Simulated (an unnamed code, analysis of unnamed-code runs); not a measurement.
# Preparing Li2O (Fm-3m) as a host crystal, part 2 of 2

Aim: the runs on the perfect crystal Li2O (Fm-3m) that a defect calculation needs first.

unnamed code; plane-wave PAW DFT, PBEsol; relaxation of the host's cell and atoms (the session's first sound run).

So far. Step 2 (Host cell relaxation): Little changed from the start: no atom moved by 0.005 Å and no cell edge by 0.1 %.

## Step 6: Defect free supercell relaxed from displaced atoms

This step: plane-wave PAW DFT, PBEsol; relaxation of the defect-free supercell from random displacements, a test of the host's stability (unnamed code).

Input file pristine.rattled/input.yaml:

```yaml
crystal:
  lattice:
    - [9.1597744, 0.0, 0.0]
    - [0.0, 9.1597744, 0.0]
    - [0.0, 0.0, 9.1597744]
  atoms:
    - { symbol: Li, position: [0.125, 0.125, 0.375] }
    - { symbol: Li, position: [0.125, 0.375, 0.125] }
    - { symbol: Li, position: [0.375, 0.125, 0.125] }
    - { symbol: Li, position: [0.375, 0.375, 0.375] }
    - { symbol: Li, position: [0.125, 0.125, 0.125] }
    - { symbol: Li, position: [0.125, 0.375, 0.375] }
    - { symbol: Li, position: [0.375, 0.125, 0.375] }
    - { symbol: Li, position: [0.375, 0.375, 0.125] }
    - { symbol: O, position: [0.0, 0.0, 0.0] }
    - { symbol: O, position: [0.0, 0.25, 0.25] }
    - { symbol: O, position: [0.25, 0.0, 0.25] }
    - { symbol: O, position: [0.25, 0.25, 0.0] }
    - { symbol: Li, position: [0.125, 0.125, 0.875] }
    - { symbol: Li, position: [0.125, 0.375, 0.625] }
    - { symbol: Li, position: [0.375, 0.125, 0.625] }
    - { symbol: Li, position: [0.375, 0.375, 0.875] }
    - { symbol: Li, position: [0.125, 0.125, 0.625] }
    - { symbol: Li, position: [0.125, 0.375, 0.875] }
    - { symbol: Li, position: [0.375, 0.125, 0.875] }
    - { symbol: Li, position: [0.375, 0.375, 0.625] }
    - { symbol: O, position: [0.0, 0.0, 0.5] }
    - { symbol: O, position: [0.0, 0.25, 0.75] }
    - { symbol: O, position: [0.25, 0.0, 0.75] }
    - { symbol: O, position: [0.25, 0.25, 0.5] }
    - { symbol: Li, position: [0.125, 0.625, 0.375] }
    - { symbol: Li, position: [0.125, 0.875, 0.125] }
    - { symbol: Li, position: [0.375, 0.625, 0.125] }
    - { symbol: Li, position: [0.375, 0.875, 0.375] }
    - { symbol: Li, position: [0.125, 0.625, 0.125] }
    - { symbol: Li, position: [0.125, 0.875, 0.375] }
[... 60 atom lines left out ...]
    - { symbol: Li, position: [0.875, 0.625, 0.875] }
    - { symbol: Li, position: [0.875, 0.875, 0.625] }
    - { symbol: O, position: [0.5, 0.5, 0.5] }
    - { symbol: O, position: [0.5, 0.75, 0.75] }
    - { symbol: O, position: [0.75, 0.5, 0.75] }
    - { symbol: O, position: [0.75, 0.75, 0.5] }
basis:
  ecutwfc: 420
  xc_grid: 2
hamiltonian:
  xc: pbesol
kpoints:
  mp_grid: { grid: [1, 1, 1] }
scf:
  occupations: { method: fermi_dirac, width: 0.01 }
  max_iter: 80
output:
  forces: true
relax:
  f_tol: 0.01
  max_steps: 120
  random_displacement: { amplitude: 0.08, seed: 57 }
checkpoint:
  write: "../pristine.rattled.run"
  compress: false
  write_wavefunctions: false
  write_every: 100000
```

The run is started by

```sh
$ dft run input.yaml --threads 4 --pin off --max-ram 7536MiB --backend cpu --events-out ev --progress --plain --runs-dir out
```

Numbers of over 12 decimals in the logs are rounded to 6 here.

The log of the run:

```text
[...]
Crystal: 96 atoms, lattice volume = 768.519 Å³
Basis set: ecut = 420 eV, 15155 PW (Γ), exchange–correlation on 128×128×128 points (8 copies of the dense FFT grid, shifted against one another)
Bands: 288, of which v1, the nominal top of the filled ones, is band 192 counted from 1 (191 counted from 0)
Symmetry: 1 space group operations
k-points: 1
[...]
SCF iter   1: F=—  HF=-31034.125768 eV  |F-HF|=—  |Δ(HF+E_count)|=         —  Δρ=1.33e-2  dr2=1.15e0  ethr=1.77e-3  ⟨swp⟩=6.0  Hψ=1284  notcnv=0  defer=42
[...]
SCF iter   6: F=-31033.792581 eV  HF=-31033.792581 eV  |F-HF|=1.92e-8  |Δ(HF+E_count)|=   7.91e-7  Δρ=1.02e-5  dr2=8.70e-7  ethr=6.51e-10  ⟨swp⟩=3.0  Hψ=676  notcnv=0
SCF 1 converged in 6 iterations: F = -31033.792581 eV  dr2 = 8.70e-7
[...]
relax step   1: F+E_penalty+E_count = -31033.79258057 eV  Δ(F+E_penalty+E_count) = +0.000e0 eV  max|allowed force component| = 9.910e-1 eV/Å  Δτ_max = 0.0000 Å  (6 SCF iters, dr2 threshold 2.50e-6 eV, accepted)
[... the SCF cycles and remarks between the steps are left out from here to the last step ...]
relax step   2: F+E_penalty+E_count = -31035.13376876 eV  Δ(F+E_penalty+E_count) = -1.341e0 eV  max|allowed force component| = 6.737e-1 eV/Å  Δτ_max = 0.0593 Å  (6 SCF iters, dr2 threshold 6.14e-5 eV, accepted)
relax step   3: F+E_penalty+E_count = -31035.96500516 eV  Δ(F+E_penalty+E_count) = -8.312e-1 eV  max|allowed force component| = 9.407e-3 eV/Å  Δτ_max = 0.0789 Å  (6 SCF iters, dr2 threshold 2.84e-5 eV, accepted)
[...]
SCF iter   6: F=-31035.965005 eV  HF=-31035.965005 eV  |F-HF|=1.09e-11  |Δ(HF+E_count)|=  2.55e-11  Δρ=1.48e-8  dr2=2.58e-12  ethr=1.00e-12  ⟨swp⟩=1.0  Hψ=488  notcnv=0
SCF 4 converged in 6 iterations: F = -31035.965005 eV  dr2 = 2.58e-12
relax step   4: F+E_penalty+E_count = -31035.96500536 eV  Δ(F+E_penalty+E_count) = -2.044e-7 eV  max|allowed force component| = 9.377e-3 eV/Å  Δτ_max = 0.0000 Å  (6 SCF iters, accepted)
SCF converged after 6 iterations
Free energy (F): -31035.965005 eV
[...]
Internal energy: -31035.965005 eV  (E = F + TS)
E sigma→0 (E₀):  -31035.965005 eV
Fermi energy:    5.437046 eV
[...]
--- Forces (eV/Å), atoms counted from 1 ---
  atom   1  Li    -0.00375420     0.00353954    -0.00333703
  atom   2  Li    -0.00316691    -0.00264331    -0.00312803
  atom   3  Li     0.00559707     0.00521981    -0.00739369
  atom   4  Li    -0.00393838    -0.00229678     0.00107075
  atom   5  Li     0.00354042    -0.00198233    -0.00343604
  atom   6  Li    -0.00277333     0.00357668    -0.00525453
  atom   7  Li     0.00077095    -0.00022976    -0.00504906
  atom   8  Li    -0.00208577     0.00673714     0.00269274
  atom   9  O     -0.00403141     0.00332829    -0.00209483
  atom  10  O      0.00158422     0.00144998    -0.00105295
  atom  11  O     -0.00295951    -0.00424905    -0.00139052
  atom  12  O      0.00126825     0.00304340     0.00102794
  atom  13  Li     0.00093275    -0.00673901    -0.00318651
  atom  14  Li     0.00038008     0.00264271    -0.00363670
  atom  15  Li     0.00144890     0.00149897    -0.00529058
  atom  16  Li    -0.00124320    -0.00400445     0.00399482
  atom  17  Li     0.00001217    -0.00088805    -0.00347668
  atom  18  Li    -0.00033613    -0.00706364    -0.00533234
  atom  19  Li     0.00178601    -0.00532898    -0.00592933
  atom  20  Li     0.00064103     0.00273536     0.00320986
  atom  21  O     -0.00314348    -0.00220382    -0.00283229
  atom  22  O     -0.00045063    -0.00119811    -0.00255920
  atom  23  O      0.00046196     0.00111112    -0.00043244
  atom  24  O      0.00104628    -0.00159372     0.00333210
  atom  25  Li     0.00656562     0.00339893     0.00248086
  atom  26  Li    -0.00229737    -0.00058657     0.00107930
  atom  27  Li     0.00055265     0.00398197     0.00560578
  atom  28  Li    -0.00424924    -0.00111815     0.00122580
  atom  29  Li    -0.00150877    -0.00170538     0.00215629
  atom  30  Li    -0.00364105     0.00045341     0.00244618
  atom  31  Li     0.00830339     0.00002893     0.00526161
  atom  32  Li     0.00024714     0.00390003     0.00005190
  atom  33  O      0.00243730     0.00132803     0.00437083
  atom  34  O     -0.00082408    -0.00044922     0.00126317
  atom  35  O      0.00130758    -0.00112317     0.00230772
  atom  36  O     -0.00051087     0.00251462    -0.00078232
  atom  37  Li     0.00373969    -0.00917740    -0.00010170
  atom  38  Li    -0.00064507    -0.00196950     0.00189789
  atom  39  Li    -0.00528640    -0.00114361     0.00647085
  atom  40  Li    -0.00557916    -0.00331720    -0.00371835
[...]
atom  85  Li     0.00276497     0.00576249     0.00116834
  atom  86  Li     0.00164005     0.00142267     0.00154150
  atom  87  Li    -0.00479865     0.00241249    -0.00314025
  atom  88  Li    -0.00787262    -0.00052090     0.00214305
  atom  89  Li    -0.00498608     0.00028535     0.00218751
  atom  90  Li    -0.00671736     0.00294236     0.00171688
  atom  91  Li     0.00341519    -0.00011761    -0.00622674
  atom  92  Li     0.00387548     0.00267404    -0.00016893
  atom  93  O      0.00207544     0.00151701     0.00025095
  atom  94  O      0.00043275    -0.00049064    -0.00157819
  atom  95  O      0.00036933    -0.00159285     0.00191363
  atom  96  O     -0.00143166     0.00278604     0.00206110
  max |Σ_I F_I| component: 4.59e-7 eV/Å
--- Relaxed structure (4 steps of the walk, 4 accepted, 0 SCFs on fresh bases) ---
  F+E_penalty+E_count = -31035.96500536 eV   max|allowed force component| = 9.377e-3 eV/Å
  atoms:
    - { symbol: Li, position: [0.124821, 0.124737, 0.375877] }
    - { symbol: Li, position: [0.124739, 0.375097, 0.125884] }
    - { symbol: Li, position: [0.374417, 0.124605, 0.126041] }
    - { symbol: Li, position: [0.374831, 0.374993, 0.375416] }
    - { symbol: Li, position: [0.124469, 0.125085, 0.125883] }
    - { symbol: Li, position: [0.124797, 0.374708, 0.375909] }
    - { symbol: Li, position: [0.374756, 0.124967, 0.375994] }
    - { symbol: Li, position: [0.374754, 0.374562, 0.125402] }
    - { symbol: O, position: [-0.000175, 2.7467993314998644e-5, 0.000666] }
    - { symbol: O, position: [-0.000355, 0.249929, 0.250687] }
    - { symbol: O, position: [0.249763, -5.125154303591736e-5, 0.250736] }
    - { symbol: O, position: [0.249636, 0.250010, 0.000737] }
    - { symbol: Li, position: [0.124642, 0.125421, 0.875883] }
    - { symbol: Li, position: [0.124591, 0.374851, 0.625903] }
    - { symbol: Li, position: [0.374630, 0.124849, 0.625983] }
    - { symbol: Li, position: [0.374730, 0.375213, 0.875374] }
    - { symbol: Li, position: [0.124663, 0.124941, 0.625888] }
    - { symbol: Li, position: [0.124724, 0.375430, 0.875928] }
    - { symbol: Li, position: [0.374591, 0.125231, 0.876020] }
    - { symbol: Li, position: [0.374567, 0.374839, 0.625389] }
    - { symbol: O, position: [-0.000224, -9.231593863604892e-5, 0.500696] }
    - { symbol: O, position: [-0.000322, 0.249979, 0.750738] }
    - { symbol: O, position: [0.249742, 4.2690655391077265e-5, 0.750713] }
    - { symbol: O, position: [0.249683, 0.249902, 0.500694] }
    - { symbol: Li, position: [0.124139, 0.624723, 0.375505] }
    - { symbol: Li, position: [0.124798, 0.875054, 0.125524] }
    - { symbol: Li, position: [0.374753, 0.624604, 0.125191] }
    - { symbol: Li, position: [0.374963, 0.874959, 0.375604] }
    - { symbol: Li, position: [0.124787, 0.625079, 0.125488] }
    - { symbol: Li, position: [0.124962, 0.874784, 0.375507] }
    - { symbol: Li, position: [0.374087, 0.624957, 0.375186] }
    - { symbol: Li, position: [0.374720, 0.874637, 0.125627] }
    - { symbol: O, position: [-0.000364, 0.500060, 0.000597] }
    - { symbol: O, position: [-0.000296, 0.749980, 0.250590] }
    - { symbol: O, position: [0.249602, 0.499888, 0.250489] }
    - { symbol: O, position: [0.249780, 0.750007, 0.000523] }
    - { symbol: Li, position: [0.124512, 0.625465, 0.875552] }
    - { symbol: Li, position: [0.124632, 0.874941, 0.625497] }
    - { symbol: Li, position: [0.375052, 0.624929, 0.625188] }
    - { symbol: Li, position: [0.375141, 0.875196, 0.875694] }
    - { symbol: Li, position: [0.125029, 0.624828, 0.625605] }
    - { symbol: Li, position: [0.125159, 0.875458, 0.875492] }
    - { symbol: Li, position: [0.374592, 0.625218, 0.875230] }
    - { symbol: Li, position: [0.374585, 0.874949, 0.625653] }
    - { symbol: O, position: [-0.000367, 0.499801, 0.500644] }
    - { symbol: O, position: [-0.000232, 0.749976, 0.750619] }
    - { symbol: O, position: [0.249742, 0.500008, 0.750558] }
    - { symbol: O, position: [0.249708, 0.749906, 0.500511] }
    - { symbol: Li, position: [0.624772, 0.124774, 0.375618] }
    - { symbol: Li, position: [0.624717, 0.375068, 0.125549] }
    - { symbol: Li, position: [0.874477, 0.125093, 0.125536] }
    - { symbol: Li, position: [0.874756, 0.374933, 0.375467] }
    - { symbol: Li, position: [0.624405, 0.125028, 0.125578] }
    - { symbol: Li, position: [0.624805, 0.374805, 0.375528] }
    - { symbol: Li, position: [0.874780, 0.124969, 0.375576] }
    - { symbol: Li, position: [0.874695, 0.375046, 0.125446] }
    - { symbol: O, position: [0.499669, -9.840260040873626e-5, 0.000623] }
    - { symbol: O, position: [0.499681, 0.249869, 0.250634] }
    - { symbol: O, position: [0.749707, -7.85675169977071e-5, 0.250572] }
    - { symbol: O, position: [0.749649, 0.249895, 0.000556] }
[...]
- { symbol: O, position: [0.499714, -0.000177, 0.500611] }
    - { symbol: O, position: [0.499621, 0.249837, 0.750603] }
    - { symbol: O, position: [0.749718, -0.000190, 0.750606] }
    - { symbol: O, position: [0.749654, 0.249791, 0.500607] }
[...]
- { symbol: Li, position: [0.624790, 0.625075, 0.125565] }
    - { symbol: Li, position: [0.624926, 0.874802, 0.375402] }
    - { symbol: Li, position: [0.874105, 0.624987, 0.375788] }
    - { symbol: Li, position: [0.874803, 0.875133, 0.125556] }
    - { symbol: O, position: [0.499729, 0.499878, 0.000493] }
    - { symbol: O, position: [0.499609, 0.749875, 0.250451] }
    - { symbol: O, position: [0.749597, 0.499953, 0.250588] }
    - { symbol: O, position: [0.749785, 0.749972, 0.000573] }
    - { symbol: Li, position: [0.624543, 0.624566, 0.875498] }
    - { symbol: Li, position: [0.624572, 0.874794, 0.625449] }
    - { symbol: Li, position: [0.875048, 0.624705, 0.625802] }
    - { symbol: Li, position: [0.875195, 0.874927, 0.875565] }
    - { symbol: Li, position: [0.625051, 0.624815, 0.625468] }
    - { symbol: Li, position: [0.625158, 0.874611, 0.875459] }
    - { symbol: Li, position: [0.874491, 0.624937, 0.875861] }
    - { symbol: Li, position: [0.874549, 0.874706, 0.625613] }
    - { symbol: O, position: [0.499609, 0.499845, 0.500448] }
    - { symbol: O, position: [0.499794, 0.749896, 0.750507] }
    - { symbol: O, position: [0.749680, 0.499825, 0.750537] }
    - { symbol: O, position: [0.749695, 0.749813, 0.500535] }
```

The job ended after 18 s (4 threads of Arm Neoverse V1, shared host; peak memory 0.94 GiB).

The steps of the relaxation:

```
step  energy less that of the first step (eV)  largest force component (eV/Å)
   1                                   0.0000                          0.9910
   2                                  -1.3412                          0.6737
   3                                  -2.1724                          0.0094
   4                                  -2.1724                          0.0094
```

The relaxation ends 23 meV an atom lower than the displaced start, with a largest force component of 0.0094 eV/Å.

## Step 7: Outcome

```json
{
  "primitive cell vectors, lengths": "3.238, 3.238, 3.238 Å",
  "supercell relaxed in its symmetry less the displaced and relaxed one": "-0.001 eV",
  "energy an atom at the zone centre alone less that on the dense mesh": "0.002 eV"
}
```

What this shows: Step 6: The energy fell by 2.172 eV from the randomly displaced start; against the sites as typed, Li31 ends farthest off, by 0.01 Å, once the mean shift is taken out. The displaced cell ends within 0.01 eV of the symmetric one relaxed in its symmetry, so no lower structure shows in this supercell. All at zero temperature.

[Logs are printed without paths, hosts, clocks, repeated set-up lines and the standing remarks that a program may print on its own settings, such as how far it seeks lower states.]

[Hosts, paths, dates, database ids (printed as entryN), source tags and the programs' standing remarks are cut or masked in the printed files.]

[Runs of the host that timed out are not shown.]

[For some hosts the program warned that the k-mesh of the response run may be too coarse for force constants and the static dielectric constant; such warnings are not always shown.]
